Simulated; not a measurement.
# EuAg: which magnetic order is lowest

A self-consistent run ends on one state, which hangs on the start. Several orders of EuAg are therefore started and their energies compared.

Calculated with an electronic-structure code; PBEsol with U = 6 eV on Eu f; plane-wave spin-polarised DFT, collinear, default PAW files, self-consistent single point.

### Step 1. Set-up

The structure is orthorhombic, space group Pnma (No. 62). The conventional cell has a = 8.037 Å, b = 4.764 Å, c = 6.258 Å, α = 90.00°, β = 90.00°, γ = 90.00°. Eu has 7 Ag at 3.19 to 3.42 Å nearest. Nearest to Ag lie 2 Ag at 2.96 Å and 7 Eu at 3.19 to 3.42 Å. Farther neighbours are not listed.

### Step 2. Run 1 (ferro ++++)

A self-consistent run from these starting moments shows which magnetic state they lead to.

All moments start parallel, the simplest order.

input.yaml

```yaml
crystal:
  lattice:
    - [8.037, 0.0, 0.0]
    - [0.0, 4.764, 0.0]
    - [0.0, 0.0, 6.258]
  atoms:
    - { symbol: Eu, position: [0.179, 0.25, 0.135], spin: 7.0 }
    - { symbol: Eu, position: [0.321, 0.75, 0.635], spin: 7.0 }
    - { symbol: Eu, position: [0.679, 0.25, 0.365], spin: 7.0 }
    - { symbol: Eu, position: [0.821, 0.75, 0.865], spin: 7.0 }
    - { symbol: Ag, position: [0.056, 0.25, 0.62] }
    - { symbol: Ag, position: [0.444, 0.75, 0.12] }
    - { symbol: Ag, position: [0.556, 0.25, 0.88] }
    - { symbol: Ag, position: [0.944, 0.75, 0.38] }
magnetization:
  spin_polarized: true
kpoints:
  mp_grid: { grid: [4, 8, 6] }
hamiltonian:
  xc: pbesol
  hubbard:
    sites: [{ species: Eu, l: f, u_eff: 6.0 }]
    projectors: ortho-atomic
scf:
  occupations: { method: fermi_dirac, width: 0.05 }
checkpoint:
  write: ground.run
  compress: false
  write_wavefunctions: false
  write_every: 100000
```

On the command line:

```
$ dft run input.yaml --threads 4 --pin off --max-ram 8192MiB --backend cpu --events-out ev --progress --plain --runs-dir out
```

Numbers of over 12 decimals in the logs are rounded to 6 here.

What it wrote:

```text
Engine: dft, aarch64-unknown-linux-gnu
Pseudopotentials: kind: paw
Pseudopotential: Eu, paw, valence charge 17, recommended cutoff 420 eV (normal), Eu.paw
Pseudopotential: Ag, paw, valence charge 19, recommended cutoff 420 eV (normal), Ag.paw
Functional definition: PBEsol
  exchange = pbesol_x
  correlation = pbesol_c
Crystal: 8 atoms, lattice volume = 239.608 Å³
Basis set: ecut = 420 eV, 4657 PW (Γ)
Bands: 104, of which v1, the nominal top of the filled ones, is band 72 counted from 1 (71 counted from 0)
Symmetry: 8 space group operations
Space group: Pnma (ITA 62), of the structure as read, at distance tolerance 6.2e-5 Å
Magnetic group: BNS 62.441 (UNI 539), of the structure as read, at distance tolerance 6.2e-5 Å
k-points: 60 of 192
Non-local potential: Eu, projectors of the file, l = 0: 3, l = 1: 2, l = 2: 2, l = 3: 3
Non-local potential: Ag, projectors of the file, l = 0: 3, l = 1: 2, l = 2: 2, l = 3: 1
PAW form: soft (Blöchl's): semilocal exchange-correlation on the pseudo side does not see the compensation charge
PAW frozen core: Eu, regenerated for the run's functional, and the local potential with it (the file was generated under x = pbe(κ = 0.804, μ = 0.219515), c = pbe(β = 0.066725))
PAW frozen core: Ag, regenerated for the run's functional, and the local potential with it (the file was generated under x = pbe(κ = 0.804, μ = 0.219515), c = pbe(β = 0.066725))
PAW one-centre angular grid: Eu, 590 points (default); XC on 64 Gauss nodes
PAW one-centre angular grid: Ag, 590 points (default); XC on 64 Gauss nodes
Initial density: superposition of atomic densities (chi_scale 0.1, normalization cell)
Initial wavefunctions: pseudopotential atomic-orbital guess
Functional: x = pbesol(κ = 0.804, μ = 0.123457), c = pbesol(β = 0.046)
SCF iter   1: F=—  HF=-64742.575613 eV  |F-HF|=—  |Δ(HF+E_count)|=         —  Δρ=6.70e-2 (↑6.70e-2 ↓4.26e-2)  dr2=2.20e1  dr2_m=2.39e0  M=28.550 μB ∫|m|=28.708 μB  β_m=0.30  ethr=3.10e-3  ⟨swp⟩=5.0  Hψ=40044  notcnv=0  defer=347
preconditioner: auto → Kerker (q_TF=auto, 2.506 Å⁻¹)  [metal: Δε(μ)=0.013 eV  Ē_g=11.155 eV  σ=0.050 eV  W_gap=0.06  n_scr=56 (ndim 8)  ℏωp=24.5 eV  f_vac=0.000  D(μ)=5.13/eV (n_scr^D=32)]
spin=Collinear: Kerker preconditioning applied to the charge; magnetization (m = ρ↑ − ρ↓) channel mixes plain (no charge-response kernel on spin).
SCF iter   2: F=—  HF=-64743.186038 eV  |F-HF|=—  |Δ(HF+E_count)|=   6.10e-1  Δρ=3.77e-2 (↑3.77e-2 ↓2.28e-2)  dr2=5.46e0  dr2_m=9.81e-1  M=28.651 μB ∫|m|=28.752 μB  β_m=0.42  ethr=3.10e-3  ⟨swp⟩=3.4  Hψ=28408  notcnv=0
SCF iter   3: F=—  HF=-64746.620713 eV  |F-HF|=—  |Δ(HF+E_count)|=    3.43e0  Δρ=1.77e-2 (↑1.77e-2 ↓9.03e-3)  dr2=1.27e0  dr2_m=1.75e-1  M=28.922 μB ∫|m|=29.013 μB  β_m=0.69  ethr=3.10e-3  ⟨swp⟩=3.8  Hψ=26832  notcnv=0  defer=2
SCF iter   4: F=—  HF=-64747.459605 eV  |F-HF|=—  |Δ(HF+E_count)|=   8.39e-1  Δρ=7.24e-3 (↑7.24e-3 ↓3.42e-3)  dr2=1.24e-1  dr2_m=3.22e-2  M=29.085 μB ∫|m|=29.162 μB  β_m=0.71  ethr=8.81e-4  ⟨swp⟩=5.5  Hψ=35974  notcnv=0  defer=49
SCF iter   5: F=—  HF=-64747.647012 eV  |F-HF|=—  |Δ(HF+E_count)|=   1.87e-1  Δρ=1.73e-3 (↑1.73e-3 ↓1.61e-3)  dr2=3.32e-2  dr2_m=9.08e-4  M=29.060 μB ∫|m|=29.141 μB  β_m=0.85  ethr=8.63e-5  ⟨swp⟩=3.9  Hψ=26100  notcnv=0  defer=13
SCF iter   6: F=—  HF=-64747.674801 eV  |F-HF|=—  |Δ(HF+E_count)|=   2.78e-2  Δρ=1.91e-3 (↑1.91e-3 ↓9.99e-4)  dr2=1.34e-2  dr2_m=1.29e-3  M=29.067 μB ∫|m|=29.150 μB  β_m=0.71  ethr=2.30e-5  ⟨swp⟩=3.8  Hψ=25724  notcnv=0  defer=18
SCF iter   7: F=—  HF=-64747.670328 eV  |F-HF|=—  |Δ(HF+E_count)|=   4.47e-3  Δρ=3.29e-4 (↑3.29e-4 ↓3.04e-4)  dr2=1.42e-3  dr2_m=1.60e-5  M=29.079 μB ∫|m|=29.163 μB  β_m=0.86  ethr=9.32e-6  ⟨swp⟩=2.6  Hψ=20914  notcnv=0  defer=3
SCF iter   8: F=—  HF=-64747.671554 eV  |F-HF|=—  |Δ(HF+E_count)|=   1.23e-3  Δρ=1.41e-4 (↑1.41e-4 ↓1.19e-4)  dr2=2.90e-4  dr2_m=6.88e-6  M=29.092 μB ∫|m|=29.178 μB  β_m=0.93  ethr=9.89e-7  ⟨swp⟩=2.6  Hψ=22837  notcnv=0
SCF iter   9: F=—  HF=-64747.671617 eV  |F-HF|=—  |Δ(HF+E_count)|=   6.26e-5  Δρ=8.02e-5 (↑8.02e-5 ↓4.36e-5)  dr2=5.21e-5  dr2_m=2.83e-6  M=29.095 μB ∫|m|=29.181 μB  β_m=0.96  ethr=2.02e-7  ⟨swp⟩=2.0  Hψ=15838  notcnv=0
Initial density: handed on by an earlier stage of this run
iter 1 solved again at ethr=3.79e-8 eV; its pass at ethr=6.94e-7 eV (dr2=5.45e-5 eV) is discarded
SCF iter   1: F=—  HF=-64747.671641 eV  |F-HF|=—  |Δ(HF+E_count)|=         —  Δρ=1.38e-4 (↑1.38e-4 ↓4.34e-5)  dr2=8.54e-5  dr2_m=9.94e-6  M=29.094 μB ∫|m|=29.180 μB  ethr=3.79e-8  ⟨swp⟩=3.3  Hψ=93054  notcnv=0
iteration 1: the SCF starts in the orbital order of the open f shells that the search before it chose, by its bands or by converging an SCF in each of two, with that order's moments; no other order was found more than 0.2 meV higher (one found slightly lower counts as degenerate)
preconditioner: auto → Kerker (q_TF=auto, 2.506 Å⁻¹)  [metal: Δε(μ)=0.005 eV  Ē_g=11.832 eV  σ=0.050 eV  W_gap=0.03  n_scr=56 (ndim 8)  ℏωp=24.5 eV  f_vac=0.000  D(μ)=4.21/eV (n_scr^D=20)]
spin=Collinear: Kerker preconditioning applied to the charge; magnetization (m = ρ↑ − ρ↓) channel mixes plain (no charge-response kernel on spin).
SCF iter   2: F=—  HF=-64747.671758 eV  |F-HF|=—  |Δ(HF+E_count)|=         —  Δρ=2.14e-4 (↑2.14e-4 ↓1.47e-4)  dr2=4.36e-4  dr2_m=8.06e-6  M=29.097 μB ∫|m|=29.184 μB  β_m=0.30  ethr=3.79e-8  ⟨swp⟩=3.0  Hψ=25829  notcnv=0
Mixer restart at iter 2: flushing history
SCF iter   3: F=—  HF=-64747.671669 eV  |F-HF|=—  |Δ(HF+E_count)|=   8.82e-5  Δρ=8.31e-5 (↑8.31e-5 ↓6.78e-5)  dr2=1.30e-4  dr2_m=3.99e-7  M=29.097 μB ∫|m|=29.183 μB  β_m=0.39  ethr=3.79e-8  ⟨swp⟩=2.1  Hψ=20620  notcnv=0
SCF iter   4: F=—  HF=-64747.671643 eV  |F-HF|=—  |Δ(HF+E_count)|=   2.62e-5  Δρ=2.82e-5 (↑2.82e-5 ↓2.80e-5)  dr2=2.62e-5  dr2_m=1.52e-7  M=29.097 μB ∫|m|=29.183 μB  β_m=0.61  ethr=3.79e-8  ⟨swp⟩=2.0  Hψ=17283  notcnv=0
SCF iter   5: F=—  HF=-64747.671636 eV  |F-HF|=—  |Δ(HF+E_count)|=   7.37e-6  Δρ=1.59e-5 (↑1.59e-5 ↓1.01e-5)  dr2=3.50e-6  dr2_m=9.88e-8  M=29.097 μB ∫|m|=29.183 μB  β_m=0.65  ethr=1.82e-8  ⟨swp⟩=2.0  Hψ=15159  notcnv=0
SCF iter   6: F=—  HF=-64747.671635 eV  |F-HF|=—  |Δ(HF+E_count)|=   8.87e-7  Δρ=5.46e-6 (↑5.23e-6 ↓5.46e-6)  dr2=3.43e-7  dr2_m=2.24e-9  M=29.097 μB ∫|m|=29.183 μB  β_m=0.82  ethr=2.43e-9  ⟨swp⟩=2.0  Hψ=15814  notcnv=0
SCF iter   7: F=-64747.671635 eV  HF=-64747.671635 eV  |F-HF|=8.24e-9  |Δ(HF+E_count)|=   7.36e-8  Δρ=1.72e-6 (↑1.72e-6 ↓1.52e-6)  dr2=2.99e-8  dr2_m=1.04e-9  M=29.097 μB ∫|m|=29.183 μB  ethr=6.94e-11  ⟨swp⟩=1.7  Hψ=35310  notcnv=0
SCF 1 converged in 7 iterations: F = -64747.671635 eV  dr2 = 2.99e-8
  greatest PAW one-centre occupation: 1.001 electrons in one spin orbital (limit 2), on the Ag atom at site 7 (counted from 0), in its partial waves of l = 0
SCF converged after 16 iterations (9 of them in the search for the orbital order of the open f shells)
Magnetization: 29.0967 μB (86.5484 up, 57.4516 down)
Absolute magnetization: 29.1838 μB (∫|ρ↑−ρ↓|, with the PAW one-centre terms)
Spin contamination: 0.0332 ħ² per cell (⟨S²⟩ above its minimum at these occupations)
Per-site moments (μB) at R_I (Å): [(6.962081, 1.316725), (6.962081, 1.316725), (6.962081, 1.316725), (6.962081, 1.316725), (0.00696902, 1.219490), (0.00696902, 1.219490), (0.00696902, 1.219490), (0.00696902, 1.219490)]
Free energy (F): -64747.671635 eV
Harris-Foulkes:  -64747.671635 eV  (|F-HF|=8.24e-9)
Internal energy: -64747.636709 eV  (E = F + TS)
E sigma→0 (E₀):  -64747.654172 eV
Entropy (-TS):   -0.034926 eV (-4.366 meV/atom)
Fermi energy:    11.112940 eV
--- Per-component energies (eV) ---
  E_band       = -1504.757246
  E_kinetic    = 3501.715359
  E_local      = -20372.441939  (includes V_loc(G=0)·N_el)
  E_nonlocal   = 2270.704102
  E_hartree    = 8741.150355
  E_xc         = -1428.302827
  E_vxc        = -1733.634248  (∫ρ·V_xc dr)
  E_hubbard    = 0.506301  (on-site DFT+U / exact-exchange correction)
  E_vhub       = -82.583740  (the Hubbard potential's part of the band-sum identity)
  E_paw        = -40508.078019  (= ΣΔE_a)
  E_vpaw       = -2570.837421  (= ΣTr[D̂ρ^β])
  E_aug_tail   = 0.001174  (compensation charges beyond the density's cutoff)
  E_ewald      = -16956.529498
  E_core_change = 3.638281  (= ΣΔE_core)
  E_smearing   = -0.034926  (= −TS)
  E_closure    = -0.000000  (closes the sum)
  Σ components = -64747.671635   (vs F -64747.671635, Δ=0.00e0)
Occupation matrices written to <dir>
```

The job ended after 2.6 min (4 threads of Arm Neoverse V2, shared host; peak memory 2.6 GiB; 9.7 min of CPU time).

In the SCF lines HF is the Harris–Foulkes energy and dr2 the Hartree energy of the density residual, in eV; the loop may stop once dr2 is under the threshold and the program's other checks hold. Hψ counts applications of the Hamiltonian.

Site moment by atom:

```
atom  site moment (μB)
 Eu1              6.96
 Eu2              6.96
 Eu3              6.96
 Eu4              6.96
 Ag5              0.01
 Ag6              0.01
 Ag7              0.01
 Ag8              0.01
```

The run ends ferromagnetic, with moments up to 6.96 μB.

### Step 3. Start 2: antiferro +−+−

Now an order with opposed moments, at the same cutoff and smearing.

input.yaml, the sections that differ from step 2:

```yaml
crystal:
  lattice:
    - [8.037, 0.0, 0.0]
    - [0.0, 4.764, 0.0]
    - [0.0, 0.0, 6.258]
  atoms:
    - { symbol: Eu, position: [0.179, 0.25, 0.135], spin: 7.0 }
    - { symbol: Eu, position: [0.321, 0.75, 0.635], spin: -7.0 }
    - { symbol: Eu, position: [0.679, 0.25, 0.365], spin: 7.0 }
    - { symbol: Eu, position: [0.821, 0.75, 0.865], spin: -7.0 }
    - { symbol: Ag, position: [0.056, 0.25, 0.62] }
    - { symbol: Ag, position: [0.444, 0.75, 0.12] }
    - { symbol: Ag, position: [0.556, 0.25, 0.88] }
    - { symbol: Ag, position: [0.944, 0.75, 0.38] }
# magnetization, kpoints, hamiltonian, scf, checkpoint: as in step 2
```

What it wrote:

```text
[...]
Crystal: 8 atoms, lattice volume = 239.608 Å³
Basis set: ecut = 420 eV, 4657 PW (Γ)
Bands: 104, of which v1, the nominal top of the filled ones, is band 72 counted from 1 (71 counted from 0)
Symmetry: 4 space group operations
[...]
k-points: 60 of 192 (time reversal used)
[...]
Starting magnetic order: antiferromagnet; an inversion exchanges its spin sublattices: spin-degenerate at every k-point
[...]
SCF iter   1: F=—  HF=-64742.538464 eV  |F-HF|=—  |Δ(HF+E_count)|=         —  Δρ=5.61e-2 (↑5.61e-2 ↓5.61e-2)  dr2=2.20e1  dr2_m=2.39e0  M=0.000 μB ∫|m|=28.195 μB  β_m=0.30  ethr=3.10e-3  ⟨swp⟩=5.8  Hψ=38861  notcnv=0  defer=867
[...]
SCF iter   7: F=-64747.622341 eV  HF=-64747.622341 eV  |F-HF|=1.72e-8  |Δ(HF+E_count)|=   2.21e-7  Δρ=2.58e-6 (↑2.38e-6 ↓2.58e-6)  dr2=5.70e-8  dr2_m=2.66e-9  M=-0.000 μB ∫|m|=28.552 μB  ethr=6.94e-11  ⟨swp⟩=2.4  Hψ=42020  notcnv=0
SCF 1 converged in 7 iterations: F = -64747.622341 eV  dr2 = 5.70e-8
[...]
SCF converged after 16 iterations (9 of them in the search for the orbital order of the open f shells)
Magnetization: -0.0000 μB (72.0000 up, 72.0000 down)
Absolute magnetization: 28.5602 μB (∫|ρ↑−ρ↓|, with the PAW one-centre terms)
[...]
Per-site moments (μB) at R_I (Å): [(6.938547, 1.316725), (-6.938544, 1.316725), (6.938547, 1.316725), (-6.938544, 1.316725), (0.000216684, 1.219490), (-0.000216733, 1.219490), (0.000216684, 1.219490), (-0.000216733, 1.219490)]
Free energy (F): -64747.622341 eV
[...]
Internal energy: -64747.581849 eV  (E = F + TS)
E sigma→0 (E₀):  -64747.602095 eV
Entropy (-TS):   -0.040492 eV (-5.062 meV/atom)
Fermi energy:    11.116316 eV
[...]
Occupation matrices written to <dir>
```

It took 3.4 min on 4 threads; peak memory 2.8 GiB.

Site moment by atom:

```
atom  site moment (μB)
 Eu1              6.94
 Eu2             -6.94
 Eu3              6.94
 Eu4             -6.94
 Ag5              0.00
 Ag6              0.00
 Ag7              0.00
 Ag8              0.00
```

The run ends antiferromagnetic, with moments up to 6.94 μB, 6.16 meV an atom above the first run in free energy.

### Step 4. Run 3 (antiferro ++−−)

A self-consistent run from these starting moments shows which magnetic state they lead to.

input.yaml: that of step 3 with these lines changed.

```diff
@@ -7,4 +7,4 @@
     - { symbol: Eu, position: [0.179, 0.25, 0.135], spin: 7.0 }
-    - { symbol: Eu, position: [0.321, 0.75, 0.635], spin: -7.0 }
-    - { symbol: Eu, position: [0.679, 0.25, 0.365], spin: 7.0 }
+    - { symbol: Eu, position: [0.321, 0.75, 0.635], spin: 7.0 }
+    - { symbol: Eu, position: [0.679, 0.25, 0.365], spin: -7.0 }
     - { symbol: Eu, position: [0.821, 0.75, 0.865], spin: -7.0 }
```

What it wrote:

```text
[...]
Crystal: 8 atoms, lattice volume = 239.608 Å³
Basis set: ecut = 420 eV, 4657 PW (Γ)
Bands: 104, of which v1, the nominal top of the filled ones, is band 72 counted from 1 (71 counted from 0)
Symmetry: 4 space group operations
[...]
k-points: 60 of 192 (time reversal used)
[...]
Per-site moments (μB) at R_I (Å): [(6.945872, 1.316725), (6.945872, 1.316725), (-6.945871, 1.316725), (-6.945871, 1.316725), (0.0024096, 1.219490), (0.0024096, 1.219490), (-0.00240967, 1.219490), (-0.00240967, 1.219490)]
Free energy (F): -64747.634793 eV
[...]
Internal energy: -64747.594065 eV  (E = F + TS)
E sigma→0 (E₀):  -64747.614429 eV
Entropy (-TS):   -0.040728 eV (-5.091 meV/atom)
Fermi energy:    11.119902 eV
[...]
Occupation matrices written to <dir>
[key lines of the parts left out:]
SCF converged after 16 iterations (9 of them in the search for the orbital order of the open f shells)
Magnetization: -0.0000 μB (72.0000 up, 72.0000 down)
```

Run time: 3.5 min. Hardware: 4 threads; peak memory 2.8 GiB; 14 min of CPU time.

Site moment by atom:

```
atom  site moment (μB)
 Eu1              6.95
 Eu2              6.95
 Eu3             -6.95
 Eu4             -6.95
 Ag5              0.00
 Ag6              0.00
 Ag7              0.00
 Ag8              0.00
```

The run ends antiferromagnetic, with moments up to 6.95 μB, 4.61 meV an atom above the first run in free energy.

(Continued in part 2 of 2.)

[Logs and program files are shortened in this print: banners, set-up blocks, solver, clock and traceback lines can be left out without a mark of their own.]

[Logs are printed without paths, hosts, clocks, repeated set-up lines and the standing remarks that a program may print on its own settings, such as how far it seeks lower states.]

[Hosts, paths, dates, database ids (printed as entryN), source tags and the programs' standing remarks are cut or masked in the printed files.]

[Where a cell is said to come from a database of computed structures, the database is the Materials Project.]
